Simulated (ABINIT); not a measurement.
# How the form of the self-energy moves the gap of CaO (Fm-3m), part 2 of 2

How much does the gap of CaO (Fm-3m) depend on the approximation to the self-energy?

ABINIT 10.8.3.22 (patched build); PBE and many-body steps on it, plane waves. Known limits of the many-body steps: not at the basis limit; coarse k mesh.

So far. Step 5 (G0W0, Hybertsen-Louie plasmon pole): Against G0W0 in ABINIT (4×4×4 mesh, 46 bands, screening to 152.4 eV, Godby-Needs plasmon pole), the gap moves by +0.070 eV. Step 6 (G0W0, von der Linden-Horsch plasmon pole): Against G0W0 in ABINIT (4×4×4 mesh, 46 bands, screening to 152.4 eV, Godby-Needs plasmon pole), the gap moves by −0.007 eV.

### Step 7. G0W0, Engel-Farid plasmon pole

Level of this step: G0W0 on PBE, plane waves, norm-conserving pseudopotentials (ABINIT).

File run.abi:

```
acell 3*1.0 Angstrom
rprim 
  -0.000000000000 2.403555696000 2.403555696000
  2.403555696000 -0.000000000000 2.403555696000
  2.403555696000 2.403555696000 -0.000000000000
ntypat 2
znucl 20 8
natom 2
typat 1 2
xred 
  0.000000000000 0.000000000000 0.000000000000
  0.500000000000 0.500000000000 0.500000000000
pp_dirpath "pseudos"
pseudos "Ca.upf, O.upf"
ecut 36
ngkpt 4 4 4
nshiftk 1
shiftk 0 0 0
kptopt 1
chksymbreak 0
istwfk *1
occopt 1
irdwfk 1
optdriver 4
nband 46
gwcalctyp 0
ecutsigx 36
symsigma 1
nkptgw 2
kptgw 
  0.0000000000 0.0000000000 0.0000000000
  0.5000000000 0.5000000000 0.0000000000
bdgw 
  6 12
  7 10
ecuteps 5.6
irdscr 1
ppmodel 4
indata_prefix "in"
outdata_prefix "out"
tmpdata_prefix "tmp"
```

On the command line:

```bash
> abinit run.abi > log
```

Numbers of over 12 decimals in the logs are rounded to 6 here.

What it wrote:

```text
.Version 10.8.3.22 of ABINIT. v10.8.2 released Aug 2026.

 Symmetries : space group Fm -3 m (#225); Bravais cF (face-center cubic)
[... echo of the input left out ...]
== DATASET  1 ==================================================================
-   mpi_nproc: 1, omp_nthreads: -1 (-1 if OMP is not activated)

--- !DatasetInfo
iteration_state: {dtset: 1, }
dimensions: {natom: 2, nkpt: 8, mband: 46, nsppol: 1, nspinor: 1, nspden: 1, mpw: 1964, }
cutoff_energies: {ecut:  36.0, pawecutdg:  -1.0, }
[...]
Band     E0 <VxcDFT>   SigX SigC(E0)      Z dSigC/dE  Sig(E)    E-E0       E
[...]
9   8.757 -11.435  -5.853  -3.917   0.862  -0.160 -10.000   1.435  10.192
       10  13.145 -16.134  -8.827  -4.253   0.844  -0.185 -13.557   2.577  15.722

== END DATASET(S) ==============================================================
================================================================================

 -outvars: echo values of variables after computation  --------
           etotal      0.0000000000E+00
            nband          46
             nkpt           8
          spgroup         225
 [... the other variables as echoed above ...]

 Calculation completed.
```

Wall time 4 s (1 MPI rank of Arm Neoverse V1, shared host); peak memory 0.16 GiB.

This step gave:

```yaml
g0w0_gap_on_the_points_computed: 5.713 eV
starting_gap_on_the_mesh: 3.662 eV
k_of_the_valence_top: 0, 0, 0
k_of_the_conduction_bottom: 0.5, 0.5, 0
least_direct_g0w0_gap_on_the_computed_points: 5.984 eV
```

Against G0W0 in ABINIT (4×4×4 mesh, 46 bands, screening to 152.4 eV, Godby-Needs plasmon pole), the gap moves by −0.003 eV.

### Step 8. One-shot SEX

This step: one-shot SEX on PBE, plane waves, norm-conserving pseudopotentials.

Edit run.abi of step 7 so:

```diff
@@ -25,3 +25,3 @@
 nband 46
-gwcalctyp 0
+gwcalctyp 6
 ecutsigx 36
@@ -37,3 +37,2 @@
 irdscr 1
-ppmodel 4
 indata_prefix "in"
```

On the command line:

```bash
> abinit run.abi > log
```

What it wrote:

```text
.Version 10.8.3.22 of ABINIT. v10.8.2 released Aug 2026.

 Symmetries : space group Fm -3 m (#225); Bravais cF (face-center cubic)
[... echo of the input left out ...]
== DATASET  1 ==================================================================
-   mpi_nproc: 1, omp_nthreads: -1 (-1 if OMP is not activated)

--- !DatasetInfo
iteration_state: {dtset: 1, }
dimensions: {natom: 2, nkpt: 8, mband: 46, nsppol: 1, nspinor: 1, nspden: 1, mpw: 1964, }
cutoff_energies: {ecut:  36.0, pawecutdg:  -1.0, }
[...]
Band     E0 <VxcDFT>   SigX SigC(E0)      Z dSigC/dE  Sig(E)    E-E0       E
[...]
9   8.757 -11.435  -5.853   2.359   1.000   0.000  -3.494   7.941  16.698
       10  13.145 -16.134  -8.827   3.559   1.000   0.000  -5.267  10.867  24.012

== END DATASET(S) ==============================================================
================================================================================

 -outvars: echo values of variables after computation  --------
           etotal      0.0000000000E+00
            nband          46
             nkpt           8
          spgroup         225
 [... the other variables as echoed above ...]

 Calculation completed.
```

Wall time 2.8 s (1 MPI rank); peak memory 0.15 GiB.

This step gave:

```
quasiparticle gap on the points computed              : 2.993 eV
starting gap on the mesh                              : 3.662 eV
k of the valence top                                  : 0, 0, 0
k of the conduction bottom                            : 0.5, 0.5, 0
least direct quasiparticle gap on the computed points : 3.675 eV
```

Against G0W0 in ABINIT (4×4×4 mesh, 46 bands, screening to 152.4 eV, Godby-Needs plasmon pole), the gap moves by −2.723 eV.

### Step 9. One-shot COHSEX

This step: one-shot COHSEX on PBE, plane waves, norm-conserving pseudopotentials.

Edit run.abi of step 8 so:

```diff
@@ -25,3 +25,3 @@
 nband 46
-gwcalctyp 6
+gwcalctyp 7
 ecutsigx 36
```

On the command line:

```bash
> abinit run.abi > log
```

What it wrote:

```text
.Version 10.8.3.22 of ABINIT. v10.8.2 released Aug 2026.

 Symmetries : space group Fm -3 m (#225); Bravais cF (face-center cubic)
[... echo of the input left out ...]
== DATASET  1 ==================================================================
-   mpi_nproc: 1, omp_nthreads: -1 (-1 if OMP is not activated)

--- !DatasetInfo
iteration_state: {dtset: 1, }
dimensions: {natom: 2, nkpt: 8, mband: 46, nsppol: 1, nspinor: 1, nspden: 1, mpw: 1964, }
cutoff_energies: {ecut:  36.0, pawecutdg:  -1.0, }
[...]
Band     E0 <VxcDFT>   SigX SigC(E0)      Z dSigC/dE  Sig(E)    E-E0       E
[...]
9   8.757 -11.435  -5.853  -5.521   1.000   0.000 -11.374   0.061   8.818
       10  13.145 -16.134  -8.827  -6.249   1.000   0.000 -15.076   1.059  14.204

== END DATASET(S) ==============================================================
================================================================================

 -outvars: echo values of variables after computation  --------
           etotal      0.0000000000E+00
            nband          46
             nkpt           8
          spgroup         225
 [... the other variables as echoed above ...]

 Calculation completed.
```

Wall time 2.8 s (1 MPI rank); peak memory 0.15 GiB.

This step gave:

```yaml
quasiparticle_gap_on_the_points_computed: 6.8 eV
starting_gap_on_the_mesh: 3.662 eV
k_of_the_valence_top: 0, 0, 0
k_of_the_conduction_bottom: 0.5, 0.5, 0
least_direct_quasiparticle_gap_on_the_computed_points: 7.290 eV
```

Against G0W0 in ABINIT (4×4×4 mesh, 46 bands, screening to 152.4 eV, Godby-Needs plasmon pole), the gap moves by +1.084 eV.

### Step 10. One-shot Hartree-Fock

This step: one-shot Hartree-Fock on PBE, plane waves, norm-conserving pseudopotentials.

Edit run.abi of step 9 so:

```diff
@@ -24,4 +24,4 @@
 optdriver 4
-nband 46
-gwcalctyp 7
+nband 12
+gwcalctyp 5
 ecutsigx 36
@@ -35,4 +35,4 @@
   7 10
-ecuteps 5.6
-irdscr 1
+ixc_sigma 40
+fftgw 31
 indata_prefix "in"
```

On the command line:

```bash
> abinit run.abi > log
```

What it wrote:

```text
.Version 10.8.3.22 of ABINIT. v10.8.2 released Aug 2026.

 Symmetries : space group Fm -3 m (#225); Bravais cF (face-center cubic)
[... echo of the input left out ...]
== DATASET  1 ==================================================================
-   mpi_nproc: 1, omp_nthreads: -1 (-1 if OMP is not activated)

--- !DatasetInfo
iteration_state: {dtset: 1, }
dimensions: {natom: 2, nkpt: 8, mband: 12, nsppol: 1, nspinor: 1, nspden: 1, mpw: 1964, }
cutoff_energies: {ecut:  36.0, pawecutdg:  -1.0, }
[...]
Band     E0 <VxcDFT>   SigX SigC(E0)      Z dSigC/dE  Sig(E)    E-E0       E
[...]
9   8.757 -11.435  -5.853   0.000   1.000   0.000  -5.853   5.582  14.339
       10  13.145 -16.134  -8.827   0.000   1.000   0.000  -8.827   7.307  20.452

== END DATASET(S) ==============================================================
================================================================================

 -outvars: echo values of variables after computation  --------
           etotal      0.0000000000E+00
            nband          12
             nkpt           8
          spgroup         225
 [... the other variables as echoed above ...]

 Calculation completed.
```

Elapsed: 2.5 s, on 1 MPI rank; peak memory 0.14 GiB.

Numbers from this step:

- quasiparticle gap on the points computed: 14.46 eV
- starting gap on the mesh: 3.662 eV
- k of the valence top: 0, 0, 0
- k of the conduction bottom: 0.5, 0.5, 0
- least direct quasiparticle gap on the computed points: 14.51 eV

Against G0W0 in ABINIT (4×4×4 mesh, 46 bands, screening to 152.4 eV, Godby-Needs plasmon pole), the gap moves by +8.743 eV.

### Step 11. Screening, 4×4×4 mesh, 46 bands, screening to 152.4 eV

This step: RPA screening on PBE, plane waves, norm-conserving pseudopotentials.

Edit run.abi of step 10 so:

```diff
@@ -23,16 +23,14 @@
 irdwfk 1
-optdriver 4
-nband 12
-gwcalctyp 5
-ecutsigx 36
-symsigma 1
-nkptgw 2
-kptgw 
-  0.0000000000 0.0000000000 0.0000000000
-  0.5000000000 0.5000000000 0.0000000000
-bdgw 
-  6 12
-  7 10
-ixc_sigma 40
-fftgw 31
+optdriver 3
+nband 46
+ecuteps 5.6
+inclvkb 2
+awtr 1
+symchi 1
+gwcalctyp 2
+nfreqre 16
+freqremax 40 eV
+nfreqim 8
+spmeth 1
+nomegasf 120
 indata_prefix "in"
```

On the command line:

```bash
> abinit run.abi > log
```

What it wrote:

```text
.Version 10.8.3.22 of ABINIT. v10.8.2 released Aug 2026.

 Symmetries : space group Fm -3 m (#225); Bravais cF (face-center cubic)
[... echo of the input left out ...]
== DATASET  1 ==================================================================
-   mpi_nproc: 1, omp_nthreads: -1 (-1 if OMP is not activated)

--- !DatasetInfo
iteration_state: {dtset: 1, }
dimensions: {natom: 2, nkpt: 8, mband: 46, nsppol: 1, nspinor: 1, nspden: 1, mpw: 1964, }
cutoff_energies: {ecut:  36.0, pawecutdg:  -1.0, }
electrons: {nelect:   1.60000000E+01, charge:   0.00000000E+00, occopt:   1.00000000E+00, tsmear:   1.00000000E-02, }

 SCREENING: Calculation of the susceptibility and dielectric matrices

 Based on a program developped by R.W. Godby, V. Olevano, G. Onida, and L. Reining.
 Incorporated in ABINIT by V. Olevano, G.-M. Rignanese, and M. Torrent.
.Using double precision arithmetic ; gwpc =  8

[... cell and pseudopotentials left out ...]
--------------------------------------------------------------------------------

 ==== K-mesh for the wavefunctions ====
 Number of points in the irreducible wedge :     8
[... list of points left out ...]
 Together with 48 symmetry operations and time-reversal symmetry
 yields    64 points in the full Brillouin Zone.

 ==== Q-mesh for the screening function ====
 Number of points in the irreducible wedge :     8
[... list of points left out ...]
 Together with 48 symmetry operations and time-reversal symmetry
 yields    64 points in the full Brillouin Zone.

 setmesh: FFT mesh size selected  =    24x   24x   24
          total number of points  =        13824

 vcoul_init : cutoff-mode = AUXILIARY_FUNCTION
 q-points for optical limit:   1
     1)      0.000010    0.000020    0.000030

- screening: taking advantage of time-reversal symmetry
- Maximum band index for partially occupied states nbvw = 8
- Remaining bands to be divided among processors   nbcw = 38
- Number of bands treated by each node ~38

 Number of electrons calculated from density =   16.0000; Expected =   16.0000
 average of density, n =  0.085375
 r_s =    1.4088
 omega_plasma =   28.1852 [eV]

 calculating chi0 at frequencies [eV] :
  1    0.000000E+00    0.000000E+00
  2    2.666667E+00    0.000000E+00
  3    5.333333E+00    0.000000E+00
[...]
23    0.000000E+00    7.178278E+01
 24    0.000000E+00    1.010709E+02

--------------------------------------------------------------------------------
  q-point number  1        q = ( 0.000000, 0.000000, 0.000000) [r.l.u.]
--------------------------------------------------------------------------------
[... chi0 elements left out ...]
  [... further frequencies ...]

 No. of calculated frequencies >  15, stop printing
 For q-point:  0.000010 0.000020 0.000030
  dielectric constant =   3.6897
  dielectric constant without local fields =   4.0431

  Average fulfillment of the sum rule on Im[epsilon] for q-point    1 :     51.81  [%]
[... wings left out ...]
  q-point number  2        q = ( 0.250000, 0.000000, 0.000000) [r.l.u.]
--------------------------------------------------------------------------------
[... chi0 elements left out ...]
  [... further frequencies ...]

 No. of calculated frequencies >  15, stop printing
  Average fulfillment of the sum rule on Im[epsilon] for q-point    2 :     68.49  [%]

 [... 6 further q-points ...]
```

The job ended after 20 s (1 MPI rank; peak memory 0.18 GiB).

This step gave:

- ε∞ with local fields, on this mesh, along the program's q direction: 3.690
- the same without local fields: 4.043
- plasma frequency: 28.19 eV
- plane waves in the screening matrix: 113

### Step 12. G0W0, contour deformation

This step: G0W0 on PBE, plane waves, norm-conserving pseudopotentials.

Edit run.abi of step 11 so:

```diff
@@ -23,14 +23,16 @@
 irdwfk 1
-optdriver 3
+optdriver 4
 nband 46
+gwcalctyp 2
+ecutsigx 36
+symsigma 1
+nkptgw 2
+kptgw 
+  0.0000000000 0.0000000000 0.0000000000
+  0.5000000000 0.5000000000 0.0000000000
+bdgw 
+  6 12
+  7 10
 ecuteps 5.6
-inclvkb 2
-awtr 1
-symchi 1
-gwcalctyp 2
-nfreqre 16
-freqremax 40 eV
-nfreqim 8
-spmeth 1
-nomegasf 120
+irdscr 1
 indata_prefix "in"
```

On the command line:

```bash
> abinit run.abi > log
```

What it wrote:

```text
.Version 10.8.3.22 of ABINIT. v10.8.2 released Aug 2026.

 Symmetries : space group Fm -3 m (#225); Bravais cF (face-center cubic)
[... echo of the input left out ...]
== DATASET  1 ==================================================================
-   mpi_nproc: 1, omp_nthreads: -1 (-1 if OMP is not activated)

--- !DatasetInfo
iteration_state: {dtset: 1, }
dimensions: {natom: 2, nkpt: 8, mband: 46, nsppol: 1, nspinor: 1, nspden: 1, mpw: 1964, }
cutoff_energies: {ecut:  36.0, pawecutdg:  -1.0, }
[...]
Band     E0 <VxcDFT>   SigX SigC(E0)      Z dSigC/dE  Sig(E)    E-E0       E
[...]
10  13.145 -16.134  -8.827  -4.211   0.800  -0.251 -13.659   2.476  15.621
       10   0.000   0.000   0.000  -0.001   0.000   0.000  -0.001  -0.001  -0.001

== END DATASET(S) ==============================================================
================================================================================

 -outvars: echo values of variables after computation  --------
           etotal      0.0000000000E+00
            nband          46
             nkpt           8
          spgroup         225
 [... the other variables as echoed above ...]

 Calculation completed.
```

The job ended after 4.7 s (1 MPI rank; peak memory 0.2 GiB).

Numbers from this step:

| Quantity | Value |
| --- | --- |
| G0W0 gap on the points computed | 5.697 eV |
| starting gap on the mesh | 3.662 eV |
| k of the valence top | 0, 0, 0 |
| k of the conduction bottom | 0.5, 0.5, 0 |
| least direct G0W0 gap on the computed points | 6.016 eV |

Against G0W0 in ABINIT (4×4×4 mesh, 46 bands, screening to 152.4 eV, Godby-Needs plasmon pole), the gap moves by −0.019 eV.

### Step 13. Screening, 4×4×4 mesh, 46 bands, screening to 152.4 eV

This step: RPA screening on PBE, plane waves, norm-conserving pseudopotentials.

Edit run.abi of step 12 so:

```diff
@@ -23,16 +23,11 @@
 irdwfk 1
-optdriver 4
+optdriver 3
 nband 46
-gwcalctyp 2
-ecutsigx 36
-symsigma 1
-nkptgw 2
-kptgw 
-  0.0000000000 0.0000000000 0.0000000000
-  0.5000000000 0.5000000000 0.0000000000
-bdgw 
-  6 12
-  7 10
 ecuteps 5.6
-irdscr 1
+inclvkb 2
+awtr 1
+symchi 1
+gwcalctyp 1
+nfreqre 0
+nfreqim 16
 indata_prefix "in"
```

On the command line:

```bash
> abinit run.abi > log
```

What it wrote:

```text
.Version 10.8.3.22 of ABINIT. v10.8.2 released Aug 2026.

 Symmetries : space group Fm -3 m (#225); Bravais cF (face-center cubic)
[... echo of the input left out ...]
== DATASET  1 ==================================================================
-   mpi_nproc: 1, omp_nthreads: -1 (-1 if OMP is not activated)

--- !DatasetInfo
iteration_state: {dtset: 1, }
dimensions: {natom: 2, nkpt: 8, mband: 46, nsppol: 1, nspinor: 1, nspden: 1, mpw: 1964, }
cutoff_energies: {ecut:  36.0, pawecutdg:  -1.0, }
[...]
No. of calculated frequencies >  15, stop printing
 For q-point:  0.000010 0.000020 0.000030
  dielectric constant =   3.6793
  dielectric constant without local fields =   4.0312

  Average fulfillment of the sum rule on Im[epsilon] for q-point    1 :     51.81  [%]
[... wings left out ...]
  q-point number  2        q = ( 0.250000, 0.000000, 0.000000) [r.l.u.]
--------------------------------------------------------------------------------
[... chi0 elements left out ...]
  [... further frequencies ...]

 No. of calculated frequencies >  15, stop printing
  Average fulfillment of the sum rule on Im[epsilon] for q-point    2 :     68.48  [%]

 [... 6 further q-points ...]
```

Run time: 31 s. Hardware: 1 MPI rank; peak memory 0.15 GiB.

Numbers from this step:

```yaml
eps_infinity_with_local_fields_on_this_mesh_along_the_program_s_q_direction: 3.679
the_same_without_local_fields: 4.031
plasma_frequency: 28.19 eV
plane_waves_in_the_screening_matrix: 113
```

### Step 14. G0W0, analytic continuation

This step: G0W0 on PBE, plane waves, norm-conserving pseudopotentials.

Edit run.abi of step 13 so:

```diff
@@ -23,11 +23,18 @@
 irdwfk 1
-optdriver 3
+optdriver 4
 nband 46
+gwcalctyp 1
+ecutsigx 36
+symsigma 1
+nkptgw 2
+kptgw 
+  0.0000000000 0.0000000000 0.0000000000
+  0.5000000000 0.5000000000 0.0000000000
+bdgw 
+  6 12
+  7 10
 ecuteps 5.6
-inclvkb 2
-awtr 1
-symchi 1
-gwcalctyp 1
-nfreqre 0
-nfreqim 16
+irdscr 1
+nomegasi 12
+omegasimax 25 eV
 indata_prefix "in"
```

On the command line:

```bash
> abinit run.abi > log
```

What it wrote:

```text
.Version 10.8.3.22 of ABINIT. v10.8.2 released Aug 2026.

 Symmetries : space group Fm -3 m (#225); Bravais cF (face-center cubic)
[... echo of the input left out ...]
== DATASET  1 ==================================================================
-   mpi_nproc: 1, omp_nthreads: -1 (-1 if OMP is not activated)

--- !DatasetInfo
iteration_state: {dtset: 1, }
dimensions: {natom: 2, nkpt: 8, mband: 46, nsppol: 1, nspinor: 1, nspden: 1, mpw: 1964, }
cutoff_energies: {ecut:  36.0, pawecutdg:  -1.0, }
[...]
Band     E0 <VxcDFT>   SigX SigC(E0)      Z dSigC/dE  Sig(E)    E-E0       E
[...]
10   6.219 -16.134  -8.827  -4.170   0.819  -0.221 -13.614   2.520   8.739
       10   0.000   0.000   0.000  -0.031  -0.008  -0.011  -0.055  -0.055  -0.055

== END DATASET(S) ==============================================================
================================================================================

 -outvars: echo values of variables after computation  --------
           etotal      0.0000000000E+00
            nband          46
             nkpt           8
          spgroup         225
 [... the other variables as echoed above ...]

 Calculation completed.
```

Wall time 6.3 s (1 MPI rank); peak memory 0.19 GiB.

Numbers from this step:

| Property | Result |
| --- | --- |
| G0W0 gap on the points computed | 5.659 eV |
| starting gap on the mesh | 3.662 eV |
| k of the valence top | 0, 0, 0 |
| k of the conduction bottom | 0.5, 0.5, 0 |
| least direct G0W0 gap on the computed points | 5.998 eV |

Against G0W0 in ABINIT (4×4×4 mesh, 46 bands, screening to 152.4 eV, Godby-Needs plasmon pole), the gap moves by −0.057 eV.

### Step 15. Side by side

Times are wall times on 1 MPI rank of Arm Neoverse V1, shared host, good to a factor of about two. A run's time includes the screening step that it read.

```csv
run,mesh,bands,screening cutoff (eV),DFT gap (eV),gap on the mesh (eV),direct (eV),ε∞ used,time
"G0W0, Godby-Needs plasmon pole",4×4×4,46,152.4,3.662,5.716,6.052,3.68,20 s
"G0W0, Hybertsen-Louie plasmon pole",4×4×4,46,152.4,3.662,5.786,6.079,3.68,20 s
"G0W0, von der Linden-Horsch plasmon pole",4×4×4,46,152.4,3.662,5.709,5.996,3.68,18 s
"G0W0, Engel-Farid plasmon pole",4×4×4,46,152.4,3.662,5.713,5.984,3.68,18 s
one-shot SEX,4×4×4,46,152.4,3.662,2.993,3.675,3.68,17 s
one-shot COHSEX,4×4×4,46,152.4,3.662,6.800,7.290,3.68,17 s
one-shot Hartree-Fock,4×4×4,-,-,3.662,14.459,14.510,-,2.5 s
"G0W0, contour deformation",4×4×4,46,152.4,3.662,5.697,6.016,3.69,24 s
"G0W0, analytic continuation",4×4×4,46,152.4,3.662,5.659,5.998,3.68,38 s
```

### Step 16. Summary of results

| Property | Result |
| --- | --- |
| G0W0, Godby-Needs plasmon pole | 5.716 eV |
| G0W0, Hybertsen-Louie plasmon pole | 5.786 eV |
| G0W0, von der Linden-Horsch plasmon pole | 5.709 eV |
| G0W0, Engel-Farid plasmon pole | 5.713 eV |
| one-shot SEX | 2.993 eV |
| one-shot COHSEX | 6.800 eV |
| one-shot Hartree-Fock | 14.459 eV |
| G0W0, contour deformation | 5.697 eV |
| G0W0, analytic continuation | 5.659 eV |
| known limits | not at the basis limit; coarse k mesh |

**Reading.** G0W0, Hybertsen-Louie plasmon pole: +0.070 eV against G0W0, Godby-Needs plasmon pole. G0W0, von der Linden-Horsch plasmon pole: −0.007 eV against G0W0, Godby-Needs plasmon pole. G0W0, Engel-Farid plasmon pole: −0.003 eV against G0W0, Godby-Needs plasmon pole. One-shot SEX: −2.723 eV against G0W0, Godby-Needs plasmon pole. One-shot COHSEX: +1.084 eV against G0W0, Godby-Needs plasmon pole. One-shot Hartree-Fock: +8.743 eV against G0W0, Godby-Needs plasmon pole. G0W0, contour deformation: −0.019 eV against G0W0, Godby-Needs plasmon pole. G0W0, analytic continuation: −0.057 eV against G0W0, Godby-Needs plasmon pole. Bare exchange alone opens the gap to 14.46 eV; against G0W0, correlation takes back 8.74 eV. Static COHSEX lies above G0W0: it lacks the factor Z and overstates the Coulomb hole of the filled states. Bands and cutoff are finite, so the gap is not at the basis limit. The miss can reach some tenths of an eV and take either sign; the mesh is an error of its own. In the G0W0 runs levels were corrected at 2 k points alone, so a gap called «on the mesh» is the least over those, and an edge elsewhere would be missed. The 4×4×4 mesh is coarse for this cell, which bears on the long-range parts of exchange and screening.

[Paths, hosts, dates, memory and timing lines, banners, echoed tables and standing remarks are left out of the program output.]

[Logs are printed without paths, hosts, clocks, repeated set-up lines and the standing remarks that a program may print on its own settings, such as how far it seeks lower states.]

[Runs of the session that timed out or met a known fault of the program may be left out.]

[Hosts, paths, dates, database ids (printed as entryN), source tags and the programs' standing remarks are cut or masked in the printed files.]

[G0W0 gaps are taken among the corrected bands and points alone; a level outside them can change the order at an edge.]

[Where the unnamed code stands beside ABINIT at settings called matched, ABINIT's density can come from a denser mesh and the files from another edition; pairs whose starting gaps differed by over 0.03 eV were left out, so agreement reads better than it is.]
